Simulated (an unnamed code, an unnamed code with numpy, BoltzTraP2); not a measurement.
# GaN: |S| of electrons against n = N_ionised, fitted and tested on a withheld row

The database entry behind the starting cell differs from later determinations by our own check (about 0.3 % short, ideal inner coordinate), so it need not match the best structure at ambient conditions.

System: GaN, 2 Ga and 2 N in the cell, space group P6_3mc. Cell as run: a = 3.180, b = 3.180, c = 5.166 Å, angles 90.0, 90.0, 120.0°, 4 atoms. From the study “GaN: polar coupling, polarons and model mobilities”.

Method: DFT PBEsol, scalar-relativistic, plane waves, PAW (unnamed code). Settings shared by all rows: cutoff 420 eV. The relaxation-time mobilities include in-scattering, computed again from the inputs after a first pass without it. The continuum model cannot tell whether a carrier traps itself on a few atoms, as holes do in many halides and oxides. Two models stand side by side: the polaron model dresses the carrier and counts polar modes alone, while the relaxation-time model keeps the bare mass and adds acoustic and impurity scattering, so their mobilities need not agree. Hellwarth's formula also reads low where kT is well under the phonon energy, by about 3kT/2ħω. These are closed-form models on parabolic, isotropic bands, good for trends.

Parabolic valleys; elastic rates added, polar scattering with in-scattering (Rode's ladder).

Results; the value marked ? is withheld:

```csv
n = N_ionised (cm⁻³),|S| of electrons (μV/K)
1.000e15,821
1.000e16,627
1.000e17,?
1.000e18,253
1.000e19,94
1.000e20,27
```

Fit the rows given and predict the |S| of electrons at n = N_ionised = 1.000e17 cm⁻³.

**Law.** For a non-degenerate semiconductor the Seebeck coefficient moves by (k/e) ln 10 = 198 μV/K for each decade of carriers, a straight line in log10 n. Only rows with |S| over 200 μV/K (a picked bound, near the onset of degeneracy) and past any maximum of |S| are used. In symbols, S = c0 + c1 log10 n, with |S| of electrons in μV/K.

**Fit.** Least squares on 3 rows: the means are 16.3333 for log10 n and 567 for the value; the sums about the means are Sxx = 4.66667 and Sxy = -882. So c1 = Sxy/Sxx = -189 and c0 = 567 − c1 × 16.3333 = 3654.

```csv
n = N_ionised (cm⁻³),log10 n,computed,fit,computed − fit
1.000e15,15,821,819.0,2.0
1.000e16,16,627,630.0,-3.0
1.000e18,18,253,252.0,1.0
```

The slope is -189 μV/K a decade, 95 % of the non-degenerate 198.

**Prediction.** At n = N_ionised = 1.000e17 cm⁻³, log10 n = 17, so the law predicts 441.0 μV/K. The computed value is 441 μV/K, within one unit of its last digit of the prediction. The row lies between fitted rows, so this is an interpolation.

Measured cost of this study's runs, whether or not they are used above (PBEsol, GaN, 4 atoms), all on 4 threads of Arm Neoverse V2, shared host:

| program | run | k-mesh | cutoff | dense mesh | runs | wall time |
| --- | --- | --- | --- | --- | --- | --- |
| unnamed code | SCF | 6×6×4 | 420 eV | – | 1 | 0.65 s |
| unnamed code | relaxation of atoms | 12×12×6 | 420 eV | – | 2 | 6.2 to 8 s each |
| unnamed code | SCF, dense-mesh levels and bands, from a saved state | 12×12×6 | 420 eV | 24×24×12 | 1 | 11 s |
| unnamed code | SCF and states at listed k-points, from a saved state | 12×12×6 | 420 eV | – | 1 | 4.6 s |
| BoltzTraP2 | BoltzTraP2 interpolation and integration | – | – | 24×24×12 | 1 | 5 s |
| unnamed code | relaxation of atoms and states at listed k-points | 9×9×4 | 420 eV | – | 6 | 1.5 to 8.6 s each |
| unnamed code | DFPT phonons | 12×12×6 | 420 eV | – | 1 | 89 s |

[Launcher and loader lines and one remark on files are left out of these logs.]

[Logs are printed without paths, hosts, clocks, repeated set-up lines and the standing remarks that a program may print on its own settings, such as how far it seeks lower states.]

[Hosts, paths, dates, database ids (printed as entryN), source tags and the programs' standing remarks are cut or masked in the printed files.]
